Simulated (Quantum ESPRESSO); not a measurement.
# Monolayer T-PbI2, strain +1 %: surface electronic structure

Wanted: the bands by layer, the work function or ionisation potential, and valence spectra of monolayer T-PbI2, strain +1 %. Spin–orbit coupling is left out of the bands unless a step names it.

Calculated with Quantum ESPRESSO 7.5; DFT, PBEsol, plane waves, ultrasoft GBRV pseudopotentials, scalar-relativistic.

Report form: the programs' logs are mostly left out.

**1. The structure**

The cell holds 3 atoms: 2 I and 1 Pb. Its edges and angles: a = 4.601 Å, b = 4.601 Å, c = 18.698 Å, α = 90.0°, β = 90.0°, γ = 120.0°. It derives from PbI2. How the cell was made: sheets cut from a layered crystal; 1 sheet; biaxial strain (%): 1. Regions: L1, 1 atom (1 I); L2, 1 atom (1 Pb); L3, 1 atom (1 I). Vacuum lies along c.

Structure file:

```cif
data_structure
_symmetry_space_group_name_H-M 'P 1'
_symmetry_Int_Tables_number 1
_cell_length_a 4.6006
_cell_length_b 4.6005
_cell_length_c 18.6978
_cell_angle_alpha 90.000
_cell_angle_beta 90.000
_cell_angle_gamma 120.000
_cell_volume 342.72
loop_
_atom_site_label
_atom_site_type_symbol
_atom_site_fract_x
_atom_site_fract_y
_atom_site_fract_z
_atom_site_occupancy
I1 I 0.33333 0.66667 0.59680 1
Pb2 Pb 0.00000 0.00000 0.50000 1
I3 I 0.66667 0.33333 0.40320 1
```

**2. Self-consistent run**

The self-consistent run comes first.

Contents of scf.in:

```
&control
  calculation = 'scf'
  prefix = 'pes'
  outdir = './tmp'
  pseudo_dir = './pp'
  tprnfor = .true.
/
&system
  ibrav = 0
  nat = 3
  ntyp = 2
  ecutwfc = 40.0
  ecutrho = 200.0
  occupations = 'smearing'
  nbnd = 23
  smearing = 'fd'
  degauss = 0.00147
/
&electrons
  conv_thr = 1.8e-08
  mixing_beta = 0.3
  electron_maxstep = 120
  mixing_mode = 'local-TF'
/
ATOMIC_SPECIES
I 126.9045 i_pbesol_v1.uspp.F.UPF
Pb 207.2000 pb_pbesol_v1.uspp.F.UPF
CELL_PARAMETERS angstrom
 4.600550230 0.000000000 0.000000000
 -2.300275120 3.984191510 0.000000000
 0.000000000 0.000000000 18.697809280
ATOMIC_POSITIONS crystal
I 0.333333330 0.666666670 0.596798290
Pb 0.000000000 0.000000000 0.500000000
I 0.666666670 0.333333330 0.403201710
K_POINTS automatic
6 6 1 0 0 0
```

Run with:

```sh
OMP_NUM_THREADS=1 mpirun -n 8 pw.x -nk 4 -in scf.in > scf.out
```

It took 10 s on 8 MPI ranks of Intel Xeon 6975P-C (Granite Rapids), shared host.

Numbers from this step:

| Quantity | Value |
| --- | --- |
| free energy | -4003.8528 eV |
| Fermi energy | -1.688 eV |
| gap on the k-mesh | 2.403 eV |

**3. Planar potential and vacuum level**

pp.x writes the bare plus Hartree potential and average.x takes its planar mean, whose flat part in the vacuum is the vacuum level.

Contents of pp.in:

```
&inputpp
  prefix = 'pes'
  outdir = './tmp'
  filplot = 'v.dat'
  plot_num = 11
/
```

Contents of average.in:

```
1
v.dat
1.0
400
3
3.779
```

Run with:

```sh
OMP_NUM_THREADS=1 pp.x -in pp.in > pp.out
OMP_NUM_THREADS=1 average.x < average.in > average.out
```

Run time: 3.4 s. Hardware: 1 MPI rank.

This step gave:

- ionisation potential, upper face: 6.389 eV
- upper vacuum level less the lowest empty level (Kohn–Sham affinity): 4.005 eV
- ionisation potential, lower face: 6.389 eV
- gap on the path: 2.384 eV

From the valence-band maximum. The planar mean, electrostatic potential by z:

z (Å), planar mean, electrostatic potential (eV) and a bar from the least value:
```
      0.0       6.39 ##############################
      0.5       6.39 ##############################
      1.0       6.39 ##############################
      1.5       6.39 ##############################
      2.0       6.39 ##############################
      2.5       6.39 ##############################
      3.0       6.39 ##############################
      3.5       6.39 ##############################
      4.0       6.39 ##############################
      4.5       6.38 ##############################
      5.0       6.37 ##############################
      5.5       6.29 ##############################
      6.0       5.93 #############################
      6.5       4.37 ##########################
      7.0      -2.01 ############
      7.5      -7.65 
      8.0      -4.54 #######
      8.5      -0.79 ###############
      9.0      -5.00 ######
      9.5      -6.32 ###
     10.0      -2.06 ############
     10.5      -2.20 ############
     11.0      -7.39 #
     11.5      -5.03 ######
     12.0       2.55 ######################
     12.5       5.57 ############################
     13.0       6.21 ##############################
     13.5       6.35 ##############################
     14.0       6.38 ##############################
     14.5       6.39 ##############################
     15.0       6.39 ##############################
     15.5       6.39 ##############################
     16.0       6.39 ##############################
     16.5       6.39 ##############################
     17.0       6.39 ##############################
     17.5       6.39 ##############################
     18.0       6.39 ##############################
     18.5       6.39 ##############################
```

**4. Bands by layer**

The bands are solved at chosen points on the fixed potential, and their plane-wave coefficients give each state's share by layer.

Contents of bands.in:

```
&control
  calculation = 'bands'
  prefix = 'pes'
  outdir = './tmp'
  pseudo_dir = './pp'
  verbosity = 'high'
/
&system
  ibrav = 0
  nat = 3
  ntyp = 2
  ecutwfc = 40.0
  ecutrho = 200.0
  occupations = 'smearing'
  nbnd = 23
  smearing = 'fd'
  degauss = 0.00147
/
&electrons
  conv_thr = 1.8e-08
  mixing_beta = 0.3
  electron_maxstep = 120
  mixing_mode = 'local-TF'
  diago_full_acc = .true.
/
ATOMIC_SPECIES
I 126.9045 i_pbesol_v1.uspp.F.UPF
Pb 207.2000 pb_pbesol_v1.uspp.F.UPF
CELL_PARAMETERS angstrom
 4.600550230 0.000000000 0.000000000
 -2.300275120 3.984191510 0.000000000
 0.000000000 0.000000000 18.697809280
ATOMIC_POSITIONS crystal
I 0.333333330 0.666666670 0.596798290
Pb 0.000000000 0.000000000 0.500000000
I 0.666666670 0.333333330 0.403201710
K_POINTS crystal
48
 0.33333333 0.33333333 0.00000000 1
 0.31666667 0.31666667 0.00000000 1
 0.30000000 0.30000000 0.00000000 1
 0.28333333 0.28333333 0.00000000 1
 0.26666667 0.26666667 0.00000000 1
 0.25000000 0.25000000 0.00000000 1
 ! [... 40 more points ...]
 0.36666667 0.26666667 0.00000000 1
 0.35000000 0.30000000 0.00000000 1
```

Run with:

```sh
OMP_NUM_THREADS=1 mpirun -n 8 pw.x -nk 8 -in bands.in > bands.out
```

Run time: 29 s. Hardware: 8 MPI ranks; 3.9 min of CPU time.

A(k,E), total over k along the path and E. Zero: valence-band maximum.

Ten even steps from '0' (0.01 eV⁻¹) to '9' (7.17 eV⁻¹), each cell a mean:
```
233221000000000000022333322222
434444322100000024422111123444
000012333344444421011111220000
000000001210001222110000000000
000000000012221000000000000000
000000000000000000000000000000
000000000000000000000000000000
000000000000000000000000000000
000000000000000000000000000000
222222222222222222222100122222
433333445568986544444556544334
111123322453235554311000001111
001221244100000122244444432100
543334310000000001210000012345
222100000000000000011222222222
000000000000000000000000000000
000000000000000000000000000000
000000000000000000000000000000
000000000000000000000000000000
000000000000000000000000000000
000000000000000000000000000000
000000001112221110000000000000
```
Columns: k along the path (Å⁻¹) from 0 to 2.15; rows upwards: E (eV) from -6.61 to 4.7.

A(k,E), top over k along the path and E. Zero: valence-band maximum.

Values in eV⁻¹, 12 rows by 16 columns, each cell a mean:
```
0.58 0.57 0.47 0.31 0.15 0.04 0.03 0.03 0.07 0.31 0.39 0.42 0.42 0.42 0.57 0.59
0.03 0.07 0.17 0.31 0.41 0.34 0.27 0.29 0.41 0.27 0.22 0.22 0.22 0.22 0.08 0.03
0.01 0.01 0.01 0.02 0.03 0.17 0.22 0.22 0.10 0.03 0.02 0.02 0.02 0.01 0.01 0.01
0.01 0.01 0.01 0.01 0.02 0.02 0.02 0.02 0.02 0.02 0.01 0.01 0.01 0.01 0.01 0.01
0.14 0.14 0.16 0.20 0.20 0.10 0.05 0.07 0.15 0.12 0.05 0.03 0.03 0.04 0.08 0.13
0.76 0.68 0.63 0.75 0.89 1.16 1.56 1.35 0.89 0.87 0.94 0.94 0.94 0.94 0.83 0.78
0.21 0.45 0.61 0.59 0.82 0.74 0.42 0.60 0.89 0.75 0.66 0.62 0.59 0.47 0.32 0.20
0.81 0.67 0.54 0.45 0.09 0.03 0.02 0.02 0.05 0.25 0.32 0.29 0.22 0.41 0.68 0.82
0.04 0.04 0.03 0.02 0.01 0.01 0.01 0.01 0.01 0.01 0.03 0.08 0.16 0.12 0.05 0.04
0.01 0.01 0.01 0.01 0.01 0.01 0.01 0.01 0.01 0.01 0.01 0.01 0.01 0.01 0.01 0.01
0.00 0.00 0.00 0.00 0.01 0.01 0.01 0.01 0.01 0.00 0.00 0.00 0.00 0.00 0.00 0.00
0.00 0.00 0.00 0.01 0.05 0.10 0.12 0.11 0.08 0.02 0.00 0.00 0.00 0.00 0.00 0.00
```
Columns: k along the path (Å⁻¹) from 0 to 2.15; rows upwards: E (eV) from -6.61 to 4.7.

A(k,E), middle over k along the path and E. Zero: valence-band maximum.

Ten even steps from '0' (0.00 eV⁻¹) to '9' (1.41 eV⁻¹), each cell a mean:
```
222211000000000000123444433222
777766544210000147754433446887
000123455789999841111111221000
000000001211001222210000000000
000000000001111000000000000000
000000000000000000000000000000
000000000000000000000000000000
000000000000000000000000000000
000000000000000000000000000000
111111111112121111111000011111
111111111123432111111222211111
000001111231112222100000000000
000110132100000121122333321100
333333200000000001210000012233
221100000000000000001111111222
000000000000000000000000000000
000000000000000000000000000000
000000000000000000000000000000
000000000000000000000000000000
000000000000000000000000000000
000000000000000000000000000000
000000012445554431000000000000
```
Columns: k along the path (Å⁻¹) from 0 to 2.15; rows upwards: E (eV) from -6.61 to 4.7.

Peaks of A(k,E) at the labelled points: for each region the eleven nearest the zero at most, each over 6 % of that point's highest, and the highest may be left out; weight and spread sum the levels within three half widths or 0.3 eV, so near peaks share levels. Peaks of the spectral function, the first 40 of 56 rows:

| point | weight on | E (eV) | A (1/eV) | weight near the peak | rms spread of levels (eV) |
| --- | --- | --- | --- | --- | --- |
| K | total | -2.49 | 8.143 | 2 | 0 |
| K | total | -2.19 | 4.553 | 3 | 0.14 |
| K | total | -0.85 | 8 | 2 | 0 |
| K | total | -0.05 | 4.077 | 1 | 0 |
| K | total | 4.13 | 7.973 | 2 | 0 |
| K | total | 4.63 | 4.144 | 1 | 0 |
| K | top | -2.49 | 2.195 | 0.534 | 0 |
| K | top | -2.19 | 1.546 | 0.883 | 0.145 |
| K | top | -0.85 | 2.73 | 0.683 | 0 |
| K | top | -0.05 | 1.497 | 0.368 | 0 |
| K | top | 4.13 | 1.569 | 0.392 | 0 |
| K | top | 4.63 | 1.066 | 0.26 | 0 |
| K | middle | -2.49 | 1.666 | 0.421 | 0 |
| K | middle | -0.85 | 0.643 | 0.16 | 0 |
| K | middle | -0.05 | 0.513 | 0.126 | 0 |
| K | middle | 4.13 | 3.097 | 0.785 | 0 |
| K | middle | 4.61 | 0.417 | 0.086 | 0 |
| Γ | total | -6.51 | 3.953 | 1 | 0 |
| Γ | total | -0.85 | 10.39 | 5 | 0.146 |
| Γ | total | -0.59 | 9.383 | 5 | 0.175 |
| Γ | total | -0.41 | 5.422 | 3 | 0.095 |
| Γ | total | 2.41 | 4.01 | 1 | 0 |
| Γ | total | 3.45 | 8.001 | 2 | 0 |
| Γ | top | -6.51 | 0.509 | 0.129 | 0 |
| Γ | top | -0.85 | 3.523 | 1.751 | 0.146 |
| Γ | top | -0.59 | 3.448 | 1.689 | 0.164 |
| Γ | top | -0.41 | 1.507 | 1 | 0.086 |
| Γ | top | 2.41 | 0.897 | 0.224 | 0 |
| Γ | top | 3.45 | 1.079 | 0.268 | 0 |
| Γ | middle | -6.51 | 1.939 | 0.491 | 0 |
| Γ | middle | -0.87 | 0.901 | 0.355 | 0.132 |
| Γ | middle | -0.59 | 0.541 | 0.464 | 0.206 |
| Γ | middle | -0.39 | 0.881 | 0.29 | 0.092 |
| Γ | middle | 2.41 | 0.494 | 0.12 | 0 |
| Γ | middle | 3.45 | 3.558 | 0.893 | 0 |
| M | total | -2.87 | 4.018 | 1 | 0 |
| M | total | -1.75 | 7.227 | 2 | 0.026 |
| M | total | -0.77 | 5.797 | 3 | 0.099 |
| M | total | -0.67 | 6.429 | 3 | 0.099 |
| M | total | -0.57 | 5.735 | 3 | 0.099 |

States with weight above 0.08 nearest the zero at K of the zone, within the window kept, -6.9 to 4.6 eV (levels that the program groups as degenerate share a row):

| E (eV) | weight, total | weight, top | weight, middle |
| --- | --- | --- | --- |
| -2.48 | 2.00 | 0.53 | 0.42 |
| -2.18 | 1.00 | 0.35 | 0.04 |
| -0.84 | 2.00 | 0.68 | 0.16 |
| -0.05 | 1.00 | 0.37 | 0.13 |
| 4.12 | 2.00 | 0.39 | 0.79 |
| 4.62 | 1.00 | 0.26 | 0.09 |

States with weight above 0.08 nearest the zero at Γ of the zone, within the window kept, -6.9 to 4.6 eV (levels that the program groups as degenerate share a row):

| E (eV) | weight, total | weight, top | weight, middle |
| --- | --- | --- | --- |
| -6.50 | 1.00 | 0.13 | 0.49 |
| -0.95 | 1.00 | 0.30 | 0.09 |
| -0.85 | 2.00 | 0.69 | 0.17 |
| -0.59 | 2.00 | 0.76 | 0.09 |
| -0.39 | 1.00 | 0.24 | 0.20 |
| 2.40 | 1.00 | 0.22 | 0.12 |
| 3.45 | 2.00 | 0.27 | 0.89 |

States with weight above 0.08 nearest the zero at M of the zone, within the window kept, -6.9 to 4.6 eV (levels that the program groups as degenerate share a row):

| E (eV) | weight, total | weight, top | weight, middle |
| --- | --- | --- | --- |
| -2.88 | 1.00 | 0.29 | 0.17 |
| -1.77 | 1.00 | 0.29 | 0.15 |
| -1.71 | 1.00 | 0.29 | 0.16 |
| -0.78 | 1.00 | 0.34 | 0.09 |
| -0.66 | 1.00 | 0.40 | 0.02 |
| -0.54 | 1.00 | 0.31 | 0.16 |
| 3.29 | 1.00 | 0.23 | 0.18 |
| 4.22 | 1.00 | 0.18 | 0.46 |
| 4.49 | 1.00 | 0.25 | 0.24 |

**5. Summary of results**

| Property | Result |
| --- | --- |
| ionisation potential | 6.39 eV |
| electron affinity (Kohn–Sham) | 4.01 eV |

In words: The valence top of monolayer T-PbI2, strain +1 % lies 6.39 eV below the vacuum and the lowest empty level 4.01 eV. The gap on the path is indirect, from a point between K and Γ to Γ. The strain counts from the parent's lattice, not from this functional's own. Where the k-mesh misses a band edge that the path finds, ionisation potential and affinity are moved to the path's edges (step: bands potential). Spin–orbit coupling is left out, which matters for the heavy atoms here. The affinity uses the Kohn–Sham gap, which is too small, so the true affinity is lower and the true ionisation potential usually higher.

[Logs are printed without paths, hosts, clocks, repeated set-up lines and the standing remarks that a program may print on its own settings, such as how far it seeks lower states.]

[Hosts, paths, dates, database ids (printed as entryN), source tags and the programs' standing remarks are cut or masked in the printed files.]

[Maps of the electrostatic potential energy from the unnamed code leave out the sawtooth potential of an applied field or a dipole correction, so their vacuum need not be flat; work functions include it.]
